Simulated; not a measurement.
# Optical spectrum of HfO2 (model structure), level by level, part 2 of 2

Aim: to see which settings the spectrum of HfO2 (model structure) depends on, and what each costs. The structure is a model built here, which may or may not match a known phase.

DFT, PBE, plane-wave PAW, default files, scalar-relativistic, independent-particle optical response without local fields.

So far. Step 4 (Coarser mesh, 6×6×1): The static polarisability stays at 1.45 Å, the least direct gap goes from 5.05 to 5.07 eV, the onset goes from 5.05 to 5.07 eV and the strongest peak stays at 9.51 eV, in 38 % of the base run's time.

### 7. Spin-orbit coupling (continued)

Level of this step: DFT, PBE, plane-wave PAW, default files, with spin-orbit coupling, independent-particle optical response without local fields.

The absorbance of the free sheet has structure finer than the step of the table below, so its rows give means over 0.5 eV, whole bins alone (the curve runs from 0 to 15 eV). Peaks (eV: height): base run 5.90: 15.7, 8.05: 13.9, 8.95: 11.9, 9.50: 16.6, 10.50: 15.2, 10.90: 14.8, 12.80: 8.78; spin-orbit coupling 5.85: 15.7, 7.95: 12.7, 8.95: 11.6, 9.55: 16.9, 10.55: 14.6, 11.00: 14.2, 12.85: 8.24.

The runs together. Absorbance of the free sheet against photon energy; means over each step:

| photon energy (eV) | base run (%) | spin-orbit coupling (%) |
| --- | --- | --- |
| 4.5 | 0 | 0 |
| 5.0 | 0.714 | 0.980 |
| 5.5 | 8.34 | 8.32 |
| 6.0 | 13.4 | 13.3 |
| 6.5 | 8.69 | 8.50 |
| 7.0 | 4.41 | 4.67 |
| 7.5 | 5.14 | 4.98 |
| 8.0 | 11.6 | 11.2 |
| 8.5 | 8.26 | 8.26 |
| 9.0 | 11.0 | 10.7 |
| 9.5 | 12.1 | 12.2 |
| 10.0 | 9.26 | 9.33 |
| 10.5 | 12.7 | 12.6 |
| 11.0 | 13.4 | 13.1 |
| 11.5 | 9.38 | 9.59 |
| 12.0 | 7.84 | 7.98 |
| 12.5 | 6.01 | 5.93 |
| 13.0 | 5.53 | 5.85 |
| 13.5 | 3.45 | 3.57 |
| 14.0 | 3.40 | 4.03 |
| 14.5 | 3.36 | 3.68 |

The static polarisability stays at 1.45 Å, the least direct gap hardly moves (5.050 to 5.040 eV), the onset hardly moves (5.050 to 5.040 eV) and the strongest peak goes from 9.51 to 9.54 eV, at 6.5 times the base run's time.

### 8. Settings drawn wide

A setting or two is moved away from the usual value to see whether the spectrum cares.

This step: DFT, RPBE, plane-wave PAW, default files, scalar-relativistic, independent-particle optical response without local fields.

The input, input.yaml:

```yaml
crystal:
  lattice:
    - [3.2514946141, 0.0, 0.0]
    - [1.6257473071, 2.8158769361, 0.0]
    - [0.0, 0.0, 16.94]
  atoms:
    - { symbol: Hf, position: [0.3333333333, 0.3333333333, 0.5] }
    - { symbol: O, position: [0.0, 0.0, 0.5572660221] }
    - { symbol: O, position: [0.6666666667, 0.6666666667, 0.4427339779] }
kpoints:
  mp_grid: { grid: [9, 9, 1] }
scf:
  occupations: { method: fixed }
hamiltonian:
  xc: rpbe
  pseudopotentials: { kind: paw }
output:
  optics:
    e_range: [0, 15]
    de: 0.05
    sigma: 0.1
    nscf_kmesh: { grid: [18, 18, 1] }
    bands: { spectra_wanted_up_to: 15 }
```

The run is started by

```bash
> dft run input.yaml --threads 4 --pin off --max-ram 8192MiB --backend cpu --events-out ev --progress --plain --runs-dir out
```

Numbers of over 12 decimals in the logs are rounded to 6 here.

The log of the run:

```text
[...]
Crystal: 3 atoms, lattice volume = 155.099 Å³
Basis set: ecut = 420 eV, 3093 PW (Γ)
Bands: 23, of which v1, the nominal top of the filled ones, is band 19 counted from 1 (18 counted from 0)
[...]
k-points: 12 of 81
[...]
SCF 1 converged in 9 iterations: F = -16876.986527 eV  dr2 = 2.69e-12
[...]
SCF converged after 9 iterations
Free energy (F): -16876.986527 eV
[...]
Fermi energy:    -2.888123 eV
[...]
(head of the table of spectra)
# eps_inf(xx yy zz) = 2.054258 2.054258 1.664956
# eps_inf_bands = all
# eps_inf_summed_bands(xx yy zz) = 2.003819 2.003819 1.600809
# eps_inf_completed(xx yy zz) = 2.054258 2.054258 1.664956
# k_sum = mesh_cells
# eps2_relative_error = 0.0008
# eps_inf_relative_error = 0.0043
# f_sum_n_eff(xx yy zz) = 15.841920 15.841920 14.642282 of n_electrons = 38.000000
# f_sum_n_eff_momentum_only(xx yy zz) = 14.396469 14.396469 13.542514
# n_bands = 45
# n_bands_set_by = photon_energy
# valid_up_to_ev = 18.828814
# evaluated_top_ev = 86.000000
# all_electron_strengths = true
# band_completion = completed
# lanczos_steps = 10
# wanted_up_to_ev = 15.000000
# change_inside_cells = 0.0013 (estimated)
```

The job ended after 12 s (4 threads of Intel Xeon Platinum 8375C at 2.90GHz (Ice Lake), shared host; peak memory 0.99 GiB; 45 s of CPU time).

Read-outs, printed or worked out from the files:

* static polarisability along x: 1.421 Å
* onset (0.5 % absorbance, or the direct gap if higher): 5.122 eV
* strongest absorbance peak: 9.525 eV
* peak absorbance: 16.58 %
* least direct gap on the mesh: 5.122 eV
* bands summed: 45
* spectra valid up to: 18.83 eV
* electrons in the f-sum: 15.84

The absorbance of the free sheet has structure finer than the step of the table below, so its rows give means over 0.25 eV, whole bins alone (the curve runs from 0 to 15 eV). Peaks (eV: height): base run 5.900: 15.7, 8.050: 13.9, 8.950: 11.9, 9.500: 16.6, 10.500: 15.2, 10.900: 14.8, 12.800: 8.78; settings drawn wide 5.950: 15.3, 8.100: 13.3, 9.000: 11.7, 9.550: 16.4, 10.550: 15.2, 12.700: 8.98.

The runs together. Table of absorbance of the free sheet by photon energy; means over each step:

| photon energy (eV) | base run (%) | settings drawn wide (%) |
| --- | --- | --- |
| 4.75 | 9.2e-4 | 3.4e-5 |
| 5.00 | 0.381 | 0.117 |
| 5.25 | 3.32 | 2.06 |
| 5.50 | 8.34 | 6.77 |
| 5.75 | 13.3 | 11.8 |
| 6.00 | 13.3 | 13.9 |
| 6.25 | 12.2 | 11.8 |
| 6.50 | 9.05 | 10.8 |
| 6.75 | 4.01 | 4.84 |
| 7.00 | 4.17 | 3.68 |
| 7.25 | 5.95 | 5.76 |
| 7.50 | 4.25 | 5.87 |
| 7.75 | 8.22 | 7.30 |
| 8.00 | 12.8 | 11.4 |
| 8.25 | 8.96 | 9.60 |
| 8.50 | 7.77 | 7.08 |
| 8.75 | 10.4 | 9.55 |
| 9.00 | 11.5 | 11.3 |
| 9.25 | 9.49 | 9.94 |
| 9.50 | 14.4 | 14.7 |
| 9.75 | 9.84 | 10.2 |
| 10.00 | 9.15 | 9.14 |
| 10.25 | 10.4 | 10.3 |
| 10.50 | 14.0 | 14.2 |
| 10.75 | 12.8 | 13.9 |
| 11.00 | 13.8 | 13.2 |
| 11.25 | 11.9 | 12.0 |
| 11.50 | 8.94 | 9.08 |
| 11.75 | 8.52 | 8.76 |
| 12.00 | 7.79 | 7.81 |
| 12.25 | 6.32 | 6.20 |
| 12.50 | 5.37 | 6.13 |
| 12.75 | 7.88 | 7.98 |
| 13.00 | 4.91 | 4.49 |
| 13.25 | 3.83 | 3.98 |
| 13.50 | 3.44 | 3.41 |
| 13.75 | 3.23 | 3.18 |
| 14.00 | 3.57 | 3.56 |
| 14.25 | 3.22 | 3.17 |
| 14.50 | 3.39 | 3.10 |
| 14.75 | 3.80 | 3.38 |

The static polarisability goes from 1.45 to 1.42 Å, the least direct gap goes from 5.05 to 5.12 eV, the onset goes from 5.05 to 5.12 eV and the strongest peak hardly moves (9.514 to 9.525 eV), at about the same cost.

### 9. The ladder

Missteps, static runs and runs along another axis are left out of this table.

Times are for 4 threads of Intel Xeon Platinum 8375C at 2.90GHz (Ice Lake), shared host. The runs compared:

| no. | run | strongest absorbance peak (eV) | static polarisability along x (Å) | onset (0.5 % absorbance, or the direct gap if higher) (eV) | time | memory (GiB) |
| --- | --- | --- | --- | --- | --- | --- |
| 1 | spectrum | 9.514 | 1.452 | 5.050 | 12 s | 1.0 |
| 2 | coarser mesh, 6×6×1 | 9.513 | 1.452 | 5.068 | 4.7 s | 0.77 |
| 3 | open boundary along the normal | 5.886 | 1.452 | 5.050 | 20 s | 1.4 |
| 4 | spin-orbit coupling | 9.536 | 1.450 | 5.040 | 81 s | 1.7 |
| 5 | settings drawn wide | 9.525 | 1.421 | 5.122 | 12 s | 0.99 |

### 10. What came out

```json
{"static polarisability along x": "1.45 Å", "onset (0.5 % absorbance, or the direct gap if higher)": "5.05 eV", "strongest absorbance peak": "9.51 eV", "peak absorbance": "16.6 %"}
```

What this shows: The static polarisability, missteps apart, moves most in “settings drawn wide” (-2 %). It changes by under 1 % in “spin-orbit coupling”, “coarser mesh, 6×6×1” and “open boundary along the normal”. In the base run the highest peak of the absorbance is 16.6 % of normally incident light, at 9.51 eV (E ∥ x, up to 15 eV). Excitons and phonon-assisted transitions are missing, and so are local fields; PBE gaps are as a rule too small, which pulls the onset down and the polarisability up. In the base run ε includes the program's bounded estimate of what the bands above those summed add. Spin-orbit coupling is left out of the base run although heavy atoms are present. In the base run the cell is 16.9 Å high, and the in-plane polarisability is (ε − 1) times that height over 4π; a run in another cell uses its own height.

[Logs are printed without paths, hosts, clocks, repeated set-up lines and the standing remarks that a program may print on its own settings, such as how far it seeks lower states.]

[Hosts, paths, dates, database ids (printed as entryN), source tags and the programs' standing remarks are cut or masked in the printed files.]
